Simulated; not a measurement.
**Magnetic state of SrFeO3 from several starts**

Wanted: the moments of SrFeO3 and the energy of each order that was tried.

Main program and level: unnamed code; r²SCAN with U = 2.25 eV on Fe d; plane-wave spin-polarised DFT, collinear, default PAW files, self-consistent single point.

**What experiment says.**

“Neutron diffraction study of spin and charge ordering in SrFeO(3-delta)” (2012, arxiv:1207.0921) reports for SrFeO3, cubic perovskite, by single-crystal neutron diffraction (floating-zone crystal annealed at 5 kbar oxygen, 2 K): moment (ordered Fe4+ moment in helical phase I) 2.96 ± 0.012 μB.

## (1) The starting structure

The structure is cubic, space group Pm-3m (No. 221). The conventional cell has a = 3.829 Å, b = 3.829 Å, c = 3.829 Å, α = 90.00°, β = 90.00°, γ = 90.00°. Nearest to Sr lie 12 O at 2.71 Å. Fe has 6 O at 1.91 Å nearest. Nearest to O lie 2 Fe at 1.91 Å and 4 Sr at 2.71 Å. Farther neighbours and most contacts between anions are not listed.

## (2) Run 1 (ferro +)

The density is converged from the given moments; the state reached depends on that start.

All moments start parallel, the simplest order.

input.yaml reads:

```yaml
crystal:
  lattice:
    - [3.8288137933, 0.0, 0.0]
    - [0.0, 3.8288137933, 0.0]
    - [0.0, 0.0, 3.8288137933]
  atoms:
    - { symbol: Sr, position: [0.0, 0.0, 0.0] }
    - { symbol: Fe, position: [0.5, 0.5, 0.5], spin: 4.0 }
    - { symbol: O, position: [0.0, 0.5, 0.5] }
    - { symbol: O, position: [0.5, 0.0, 0.5] }
    - { symbol: O, position: [0.5, 0.5, 0.0] }
magnetization:
  spin_polarized: true
kpoints:
  mp_grid: { grid: [8, 8, 8] }
hamiltonian:
  xc: r2scan
  hubbard:
    sites: [{ species: Fe, l: d, u_eff: 2.25 }]
    projectors: ortho-atomic
scf:
  occupations: { method: fermi_dirac, width: 0.1 }
checkpoint:
  write: ground.run
  compress: false
  write_wavefunctions: false
  write_every: 100000
```

On the command line:

```console
> dft run input.yaml --threads 4 --pin off --max-ram 8192MiB --backend cpu --events-out ev --progress --plain --runs-dir out
```

Numbers of over 12 decimals in the logs are rounded to 6 here.

Output:

```text
Engine: dft, aarch64-unknown-linux-gnu
Pseudopotentials: kind: paw
Pseudopotential: Sr, paw, valence charge 10, recommended cutoff 500 eV (meta_gga), Sr.paw
Pseudopotential: Fe, paw, valence charge 16, recommended cutoff 500 eV (meta_gga), Fe.paw
Pseudopotential: O, paw, valence charge 6, recommended cutoff 500 eV (meta_gga), O.paw
Functional definition: r2SCAN
  parameter k0 = 0.174
  parameter k1 = 0.065
  parameter a1 = 4.9479
  exchange = r2scan_x(k0 = k0, k1 = k1, a1 = a1)
  correlation = r2scan_c
Crystal: 5 atoms, lattice volume = 56.130 Å³
Basis set: ecut = 500 eV, 1365 PW (Γ), exchange–correlation on 120×120×120 points (64 copies of the dense FFT grid, shifted against one another)
Bands: 29, of which v1, the nominal top of the filled ones, is band 22 counted from 1 (21 counted from 0)
Symmetry: 48 space group operations
Space group: Pm-3m (ITA 221), of the structure as read, at distance tolerance 3.8e-5 Å
Magnetic group: BNS 221.92 (UNI 1594), of the structure as read, at distance tolerance 3.8e-5 Å
k-points: 35 of 512
Non-local potential: Sr, projectors of the file, l = 0: 3, l = 1: 2, l = 2: 2
Non-local potential: Fe, projectors of the file, l = 0: 3, l = 1: 2, l = 2: 3, l = 3: 1
Non-local potential: O, projectors of the file, l = 0: 2, l = 1: 2, l = 2: 1
PAW form: soft (Blöchl's): semilocal exchange-correlation on the pseudo side does not see the compensation charge
PAW frozen core: Sr, regenerated for the run's functional (the file was generated under x = pbe(κ = 0.804, μ = 0.219515), c = pbe(β = 0.066725))
PAW frozen core: Fe, regenerated for the run's functional (the file was generated under x = pbe(κ = 0.804, μ = 0.219515), c = pbe(β = 0.066725))
PAW frozen core: O, regenerated for the run's functional (the file was generated under x = pbe(κ = 0.804, μ = 0.219515), c = pbe(β = 0.066725))
PAW one-centre angular grid: Sr, 302 points (default); XC on 160 Gauss nodes
PAW one-centre angular grid: Fe, 590 points (default); XC on 160 Gauss nodes
PAW one-centre angular grid: O, 302 points (default); XC on 160 Gauss nodes
Initial density: superposition of atomic densities (chi_scale 0.1, normalization cell, long waves kept (reshape's long-wave potential 0.00 eV rms))
Starting moments: Σ|m| = 4 μB on 1 of 5 sites
Initial wavefunctions: pseudopotential atomic-orbital guess
Functional: x = r2scan, c = r2scan; τ floored in thin density (d = 2e-4 eV/Å³)
SCF iter   1: F=—  HF=-9747.953230 eV  |F-HF|=—  |Δ(HF+E_count)|=         —  Δρ=3.50e-2 (↑3.39e-2 ↓3.50e-2)  dr2=1.66e0  dr2_τ=8.10e-2  dr2_m=2.05e-1  M=3.999 μB ∫|m|=4.200 μB  β_m=1.00  ethr=3.10e-3  ⟨swp⟩=7.4  Hψ=10127  notcnv=0
preconditioner: auto → Kerker (q_TF=auto, 2.620 Å⁻¹)  [metal: Δε(μ)=0.110 eV  Ē_g=13.942 eV  σ=0.100 eV  W_gap=0.26  n_scr=18 (ndim 8)  ℏωp=28.9 eV  f_vac=0.000  D(μ)=0.47/eV (n_scr^D=0)]
spin=Collinear: Kerker preconditioning applied to the charge; magnetization (m = ρ↑ − ρ↓) channel mixes plain (no charge-response kernel on spin).
SCF iter   2: F=—  HF=-9748.505664 eV  |F-HF|=—  |Δ(HF+E_count)|=   5.52e-1  Δρ=2.28e-2 (↑2.18e-2 ↓2.28e-2)  dr2=1.18e0  dr2_τ=9.52e-3  dr2_m=5.49e-3  M=4.000 μB ∫|m|=4.244 μB  β_m=1.00  ethr=3.10e-3  ⟨swp⟩=2.5  Hψ=3622  notcnv=0  defer=35  κ⁻¹=1.0e0(r=1)
SCF iter   3: F=—  HF=-9748.753250 eV  |F-HF|=—  |Δ(HF+E_count)|=   2.48e-1  Δρ=7.81e-3 (↑7.45e-3 ↓7.81e-3)  dr2=1.40e-1  dr2_τ=4.30e-3  dr2_m=2.73e-3  M=4.001 μB ∫|m|=4.237 μB  β_m=0.30  ethr=2.69e-3  ⟨swp⟩=3.0  Hψ=3845  notcnv=0  defer=35  κ⁻¹=5.4e-2(r=2)
SCF iter   4: F=—  HF=-9748.860687 eV  |F-HF|=—  |Δ(HF+E_count)|=   1.07e-1  Δρ=6.65e-3 (↑6.43e-3 ↓6.65e-3)  dr2=5.44e-2  dr2_τ=1.98e-3  dr2_m=1.96e-3  M=4.002 μB ∫|m|=4.233 μB  β_m=0.30  ethr=3.19e-4  ⟨swp⟩=3.6  Hψ=4303  notcnv=0  defer=32  κ⁻¹=6.9e-3(r=3)
SCF iter   5: F=—  HF=-9748.953985 eV  |F-HF|=—  |Δ(HF+E_count)|=   9.33e-2  Δρ=3.35e-3 (↑3.35e-3 ↓3.04e-3)  dr2=1.08e-2  dr2_τ=4.09e-4  dr2_m=2.45e-3  M=4.002 μB ∫|m|=4.227 μB  β_m=0.30  ethr=1.24e-4  ⟨swp⟩=2.0  Hψ=3937  notcnv=0  defer=32  κ⁻¹=4.5e-4(r=4)
SCF iter   6: F=—  HF=-9748.999226 eV  |F-HF|=—  |Δ(HF+E_count)|=   4.52e-2  Δρ=5.60e-3 (↑1.29e-3 ↓5.60e-3)  dr2=1.95e-2  dr2_τ=2.69e-4  dr2_m=4.10e-3  M=4.005 μB ∫|m|=4.217 μB  β_m=0.30  ethr=2.46e-5  ⟨swp⟩=2.0  Hψ=3764  notcnv=0  defer=31  κ⁻¹=4.5e-5(r=5)
SCF iter   7: F=—  HF=-9749.018048 eV  |F-HF|=—  |Δ(HF+E_count)|=   1.88e-2  Δρ=3.03e-3 (↑3.03e-3 ↓8.86e-4)  dr2=4.28e-3  dr2_τ=1.69e-4  dr2_m=9.89e-4  M=4.003 μB ∫|m|=4.221 μB  β_m=1.00  ethr=2.46e-5  ⟨swp⟩=2.1  Hψ=3817  notcnv=0  defer=31  κ⁻¹=6.8e-6(r=6)
SCF iter   8: F=—  HF=-9749.032450 eV  |F-HF|=—  |Δ(HF+E_count)|=   1.44e-2  Δρ=9.18e-4 (↑6.77e-4 ↓9.18e-4)  dr2=3.47e-4  dr2_τ=3.24e-5  dr2_m=2.33e-4  M=4.004 μB ∫|m|=4.218 μB  β_m=0.30  ethr=9.74e-6  ⟨swp⟩=2.0  Hψ=3920  notcnv=0  defer=31  κ⁻¹=5.6e-6(r=7)
SCF iter   9: F=—  HF=-9749.037064 eV  |F-HF|=—  |Δ(HF+E_count)|=   4.61e-3  Δρ=6.73e-4 (↑6.73e-4 ↓3.26e-4)  dr2=1.66e-4  dr2_τ=5.30e-6  dr2_m=1.05e-4  M=4.004 μB ∫|m|=4.218 μB  β_m=1.20  ethr=7.88e-7  ⟨swp⟩=2.1  Hψ=3629  notcnv=0  defer=29
Mixer restart at iter 9: flushing history
spin-set hold released at iteration 9 (site moments contracting): the magnetisation degrees of freedom join the quasi-Newton model from the next iteration; the mixer history was flushed
[...]
SCF 1 converged in 16 iterations: F = -9749.041729 eV  dr2 = 4.54e-8
  greatest PAW one-centre occupation: 1.003 electrons in one spin orbital (limit 2), on the Fe atom at site 1 (counted from 0), in its partial waves of l = 1
Symmetry: 16 space group operations
k-points: 75 of 512
Initial density: read from a saved state, or passed on in memory by an earlier SCF of this step, an earlier step, the calling program or the single point that the run made first
Starting moments: Σ|m| = 4 μB on 1 of 5 sites; this step starts from the density that it was given
SCF iter   1: F=—  HF=-9748.500138 eV  |F-HF|=—  |Δ(HF+E_count)|=         —  Δρ=1.02e-2 (↑2.74e-4 ↓1.02e-2)  dr2=3.34e-2  dr2_τ=6.65e-4  dr2_m=1.36e-2  M=3.995 μB ∫|m|=4.165 μB  ethr=2.27e-6  ⟨swp⟩=1.3  Hψ=39718  notcnv=0
preconditioner: auto → Kerker (q_TF=auto, 2.620 Å⁻¹)  [metal: Δε(μ)=0.096 eV  Ē_g=14.248 eV  σ=0.100 eV  W_gap=0.23  n_scr=18 (ndim 8)  ℏωp=28.9 eV  f_vac=0.001  D(μ)=0.52/eV (n_scr^D=0)]
spin=Collinear: Kerker preconditioning applied to the charge; magnetization (m = ρ↑ − ρ↓) channel mixes plain (no charge-response kernel on spin).
SCF iter   2: F=—  HF=-9749.041759 eV  |F-HF|=—  |Δ(HF+E_count)|=         —  Δρ=4.91e-4 (↑4.47e-4 ↓4.91e-4)  dr2=1.94e-4  dr2_τ=2.65e-6  dr2_m=8.60e-6  M=4.004 μB ∫|m|=4.210 μB  ethr=2.27e-6  ⟨swp⟩=1.0  Hψ=16890  notcnv=0
SCF iter   3: F=—  HF=-9749.041729 eV  |F-HF|=—  |Δ(HF+E_count)|=   2.97e-5  Δρ=1.45e-5 (↑1.45e-5 ↓1.19e-5)  dr2=2.24e-7  dr2_τ=6.07e-9  dr2_m=1.70e-8  M=4.004 μB ∫|m|=4.210 μB  ethr=4.42e-7  ⟨swp⟩=1.0  Hψ=9300  notcnv=0
SCF iter   4: F=-9749.041730 eV  HF=-9749.041730 eV  |F-HF|=1.56e-9  |Δ(HF+E_count)|=   4.63e-8  Δρ=1.60e-6 (↑1.60e-6 ↓1.58e-6)  dr2=2.38e-9  dr2_τ=1.01e-10  dr2_m=3.15e-10  M=4.004 μB ∫|m|=4.210 μB  ethr=2.27e-10  ⟨swp⟩=1.9  Hψ=12537  notcnv=0
SCF iter   5: F=-9749.041730 eV  HF=-9749.041730 eV  |F-HF|=1.54e-9  |Δ(HF+E_count)|=  1.49e-10  Δρ=1.58e-6 (↑1.58e-6 ↓1.56e-6)  dr2=2.35e-9  dr2_τ=9.88e-11  dr2_m=3.07e-10  M=4.004 μB ∫|m|=4.210 μB  ethr=5.42e-12  ⟨swp⟩=1.4  Hψ=16949  notcnv=0
SCF 2 converged in 5 iterations: F = -9749.041730 eV  dr2 = 2.35e-9
SCF iter   1: F=—  HF=-9748.501438 eV  |F-HF|=—  |Δ(HF+E_count)|=         —  Δρ=1.09e-2 (↑5.61e-4 ↓1.09e-2)  dr2=3.74e-2  dr2_τ=7.24e-4  dr2_m=1.56e-2  M=3.985 μB ∫|m|=4.157 μB  ethr=2.27e-6  ⟨swp⟩=1.3  Hψ=39726  notcnv=0
preconditioner: auto → Kerker (q_TF=auto, 2.620 Å⁻¹)  [metal: Δε(μ)=0.093 eV  Ē_g=14.251 eV  σ=0.100 eV  W_gap=0.23  n_scr=18 (ndim 8)  ℏωp=28.9 eV  f_vac=0.001  D(μ)=0.52/eV (n_scr^D=0)]
spin=Collinear: Kerker preconditioning applied to the charge; magnetization (m = ρ↑ − ρ↓) channel mixes plain (no charge-response kernel on spin).
SCF iter   2: F=—  HF=-9749.041741 eV  |F-HF|=—  |Δ(HF+E_count)|=         —  Δρ=5.73e-4 (↑4.70e-4 ↓5.73e-4)  dr2=1.85e-4  dr2_τ=2.90e-6  dr2_m=1.10e-5  M=4.004 μB ∫|m|=4.212 μB  ethr=2.27e-6  ⟨swp⟩=1.0  Hψ=16829  notcnv=0
SCF iter   3: F=—  HF=-9749.041729 eV  |F-HF|=—  |Δ(HF+E_count)|=   1.11e-5  Δρ=2.76e-5 (↑1.50e-5 ↓2.76e-5)  dr2=5.46e-7  dr2_τ=1.10e-8  dr2_m=7.23e-8  M=4.004 μB ∫|m|=4.210 μB  ethr=4.20e-7  ⟨swp⟩=1.0  Hψ=9300  notcnv=0
SCF iter   4: F=-9749.041730 eV  HF=-9749.041730 eV  |F-HF|=6.80e-10  |Δ(HF+E_count)|=   2.14e-8  Δρ=2.14e-6 (↑2.14e-6 ↓1.12e-6)  dr2=1.22e-9  dr2_τ=6.00e-11  dr2_m=8.16e-10  M=4.004 μB ∫|m|=4.210 μB  ethr=2.27e-10  ⟨swp⟩=2.0  Hψ=13094  notcnv=0
SCF iter   5: F=-9749.041730 eV  HF=-9749.041730 eV  |F-HF|=6.86e-10  |Δ(HF+E_count)|=  1.15e-10  Δρ=2.13e-6 (↑2.13e-6 ↓1.11e-6)  dr2=1.22e-9  dr2_τ=5.98e-11  dr2_m=8.10e-10  M=4.004 μB ∫|m|=4.210 μB  ethr=2.77e-12  ⟨swp⟩=1.1  Hψ=17536  notcnv=0
SCF 3 converged in 5 iterations: F = -9749.041730 eV  dr2 = 1.22e-9
an SCF from another whole filling of 1 corrected shell (1 electron), with 32 of the crystal's symmetry operations given up (75 k-points in place of 35), reached no lower state that the run goes on to. This is no proof of a minimum. Whole fillings of corrected shells: 2 of 2 tried, 0 with no close
this state was not tested for a lower state beside it, because the mixer in use, unlike msr1, does not test its closes by its own steps (another_mixer; see scf.mixing.algorithm and scf.lower_state_search)
SCF converged after 16 iterations
Magnetization: 4.0042 μB (24.0021 up, 19.9979 down)
Absolute magnetization: 4.2232 μB (∫|ρ↑−ρ↓|, with the PAW one-centre terms)
Spin contamination: 0.1506 ħ² per cell (⟨S²⟩ above its minimum at these occupations)
Per-site moments (μB) at R_I (Å): [(0.00477454, 1.116794), (3.441010, 0.789693), (0.075606, 0.789693), (0.075606, 0.789693), (0.075606, 0.789693)]
Free energy (F): -9749.041729 eV
Harris-Foulkes:  -9749.041729 eV  (|F-HF|=5.92e-8)
Internal energy: -9749.024570 eV  (E = F + TS)
E sigma→0 (E₀):  -9749.033150 eV
Entropy (-TS):   -0.017160 eV (-3.432 meV/atom)
Fermi energy:    10.712489 eV
--- Per-component energies (eV) ---
  E_band       = -410.636087
  E_kinetic    = 1115.700061
  E_local      = -4337.853048  (includes V_loc(G=0)·N_el)
  E_nonlocal   = 564.497773
  E_hartree    = 1668.007002
  E_xc         = -498.285160
  E_vxc        = -663.544398  (∫ρ·V_xc dr)
  E_hubbard    = 1.260033  (on-site DFT+U / exact-exchange correction)
  E_vhub       = -4.212415  (the Hubbard potential's part of the band-sum identity)
  E_paw        = -4568.816005  (= ΣΔE_a)
  E_vpaw       = -462.518180  (= ΣTr[D̂ρ^β])
  E_aug_tail   = 0.003991  (compensation charges beyond the density's cutoff)
  E_vtau       = 41.284103  (kinetic-family band-sum trace: ∫τ·v_τ [+ j·A + Jᵃ·Aᵃ] dr)
  E_ewald      = -3693.007883
  E_core_change = -0.531334  (= ΣΔE_core)
  E_smearing   = -0.017160  (= −TS)
  E_closure    = -0.000000  (closes the sum)
  Σ components = -9749.041729   (vs F -9749.041729, Δ=0.00e0)
Occupation matrices written to <dir>
```

The job ended after 70 s (4 threads of Arm Neoverse V2, shared host; peak memory 1.1 GiB; 4.5 min of CPU time).

In the SCF lines HF is the Harris–Foulkes energy and dr2 the Hartree energy of the density residual, in eV; the loop may stop once dr2 is under the threshold and the program's other checks hold. Hψ counts applications of the Hamiltonian.

Site moment by atom:

```tsv
atom	site moment (μB)
Sr1	0.00
Fe2	3.44
O3	0.08
O4	0.08
O5	0.08
```

The run ends ferromagnetic, with moments up to 3.44 μB.

## (3) Run 2 (antiferro q=(1/2,1/2,1/2) +−)

Wavevectors q are in fractions of the reciprocal vectors of the first cell as typed.

Now an order with opposed moments, at the same cutoff and smearing.

The shells start from the occupation matrices of the lowest run so far, in the hope that the orders share one orbital state.

The cell is doubled to 10 atoms to hold this order.

input.yaml reads:

```yaml
crystal:
  lattice:
    - [7.6576275866, 0.0, 0.0]
    - [3.8288137933, 3.8288137933, 0.0]
    - [3.8288137933, 0.0, 3.8288137933]
  atoms:
    - { symbol: Sr, position: [0.0, 0.0, 0.0] }
    - { symbol: Sr, position: [0.5, 0.0, 0.0] }
    - { symbol: Fe, position: [0.75, 0.5, 0.5], spin: 4.0 }
    - { symbol: Fe, position: [0.25, 0.5, 0.5], spin: -4.0 }
    - { symbol: O, position: [0.5, 0.5, 0.5] }
    - { symbol: O, position: [0.0, 0.5, 0.5] }
    - { symbol: O, position: [0.0, 0.0, 0.5] }
    - { symbol: O, position: [0.5, 0.0, 0.5] }
    - { symbol: O, position: [0.0, 0.5, 0.0] }
    - { symbol: O, position: [0.5, 0.5, 0.0] }
magnetization:
  spin_polarized: true
kpoints:
  mp_grid: { grid: [4, 8, 8] }
hamiltonian:
  xc: r2scan
  hubbard:
    occupation_matrices:
      a1_more:
        matrix:
          - [0.8825, 0.0, 0.0, 0.0, 0.0]
          - [0.0, 0.9963, 0.0, 0.0, 0.0]
          - [0.0, 0.0, 0.9963, 0.0, 0.0]
          - [0.0, 0.0, 0.0, 0.8825, 0.0]
          - [0.0, 0.0, 0.0, 0.0, 0.9963]
      a1_less:
        matrix:
          - [0.3342, 0.0, 0.0, 0.0, 0.0]
          - [0.0, 0.1873, 0.0, 0.0, 0.0]
          - [0.0, 0.0, 0.1873, 0.0, 0.0]
          - [0.0, 0.0, 0.0, 0.3342, 0.0]
          - [0.0, 0.0, 0.0, 0.0, 0.1873]
    sites:
      - { site: 2, l: d, u_eff: 2.25, starting_ns: [{ spin: up, occupation_matrix: a1_more }, { spin: down, occupation_matrix: a1_less }] }
      - { site: 3, l: d, u_eff: 2.25, starting_ns: [{ spin: up, occupation_matrix: a1_less }, { spin: down, occupation_matrix: a1_more }] }
    projectors: ortho-atomic
scf:
  occupations: { method: fermi_dirac, width: 0.1 }
  lower_state_search: "off"
checkpoint:
  write: ground.run
  compress: false
  write_wavefunctions: false
  write_every: 100000
```

Output:

```text
[...]
Crystal: 10 atoms, lattice volume = 112.259 Å³
Basis set: ecut = 500 eV, 2741 PW (Γ), exchange–correlation on 240×160×160 points (64 copies of the dense FFT grid, shifted against one another)
Bands: 58, of which v1, the nominal top of the filled ones, is band 44 counted from 1 (43 counted from 0)
Symmetry: 48 space group operations
[...]
k-points: 19 of 256
[...]
Starting moments: Σ|m| = 8 μB on 2 of 10 sites
Starting magnetic order: antiferromagnet; a translation exchanges its spin sublattices: spin-degenerate at every k-point
[...]
SCF iter   1: F=-19496.202273 eV  HF=-19495.269878 eV  |F-HF|=9.32e-1  |Δ(HF+E_count)|=         —  Δρ=3.15e-2 (↑3.15e-2 ↓3.15e-2)  dr2=3.02e0  dr2_τ=1.60e-1  dr2_m=1.83e-1  M=0.000 μB ∫|m|=7.355 μB  β_m=1.00  ethr=3.10e-3  ⟨swp⟩=7.4  Hψ=4850  notcnv=0  defer=17
[...]
SCF iter  17: F=-19497.339664 eV  HF=-19497.339664 eV  |F-HF|=8.59e-9  |Δ(HF+E_count)|=   5.96e-8  Δρ=3.54e-6 (↑3.54e-6 ↓3.54e-6)  dr2=3.00e-8  dr2_τ=6.81e-10  dr2_m=3.55e-9  M=0.000 μB ∫|m|=7.332 μB  ethr=1.14e-10  ⟨swp⟩=2.4  Hψ=2053  notcnv=0
SCF 1 converged in 17 iterations: F = -19497.339664 eV  dr2 = 3.00e-8
[...]
SCF converged after 17 iterations
Magnetization: 0.0000 μB (44.0000 up, 44.0000 down)
Absolute magnetization: 7.3364 μB (∫|ρ↑−ρ↓|, with the PAW one-centre terms)
[...]
Per-site moments (μB) at R_I (Å): [(-3.8400227687823725e-16, 1.116794), (3.840022768782375e-16, 1.116794), (3.266432, 0.789693), (-3.266432, 0.789693), (3.2726603332636204e-18, 0.789693), (2.6681512607424257e-17, 0.789693), (3.787106909286742e-17, 0.789693), (-3.787106909286752e-17, 0.789693), (3.8654226067324436e-17, 0.789693), (-3.8654226067324436e-17, 0.789693)]
Free energy (F): -19497.339664 eV
[...]
Internal energy: -19497.222859 eV  (E = F + TS)
E sigma→0 (E₀):  -19497.281262 eV
Entropy (-TS):   -0.116805 eV (-11.681 meV/atom)
Fermi energy:    10.397751 eV
[...]
--- Specified on-site occupations, and those of the state reported ---
  electrons in the specified blocks: 11.9684 specified, 12.0753 found
  site 2 (l=d) ↓: largest change of an orbital's occupation 0.0850; electrons 1.2303 specified, 1.3372 found; spectral distance 0.1257
  site 3 (l=d) ↑: largest change of an orbital's occupation 0.0850; electrons 1.2303 specified, 1.3372 found; spectral distance 0.1257
[...]
Occupation matrices written to <dir>
```

Wall time 11 s (4 threads); peak memory 1 GiB; 42 s of CPU time.

Site moment by atom:

```tsv
atom	site moment (μB)
Sr1	0.00
Sr2	0.00
Fe3	3.27
Fe4	-3.27
O5	0.00
O6	0.00
O7	0.00
O8	0.00
O9	0.00
O10	0.00
```

The run ends antiferromagnetic, with moments up to 3.27 μB, 74.4 meV an atom above the first run in free energy.

(Part 1 of 2 ends here.)

[Logs and program files are shortened in this print: banners, set-up blocks, solver, clock and traceback lines can be left out without a mark of their own.]

[Logs are printed without paths, hosts, clocks, repeated set-up lines and the standing remarks that a program may print on its own settings, such as how far it seeks lower states.]

[Hosts, paths, dates, database ids (printed as entryN), source tags and the programs' standing remarks are cut or masked in the printed files.]

[Where a cell is said to come from a database of computed structures, the database is the Materials Project.]
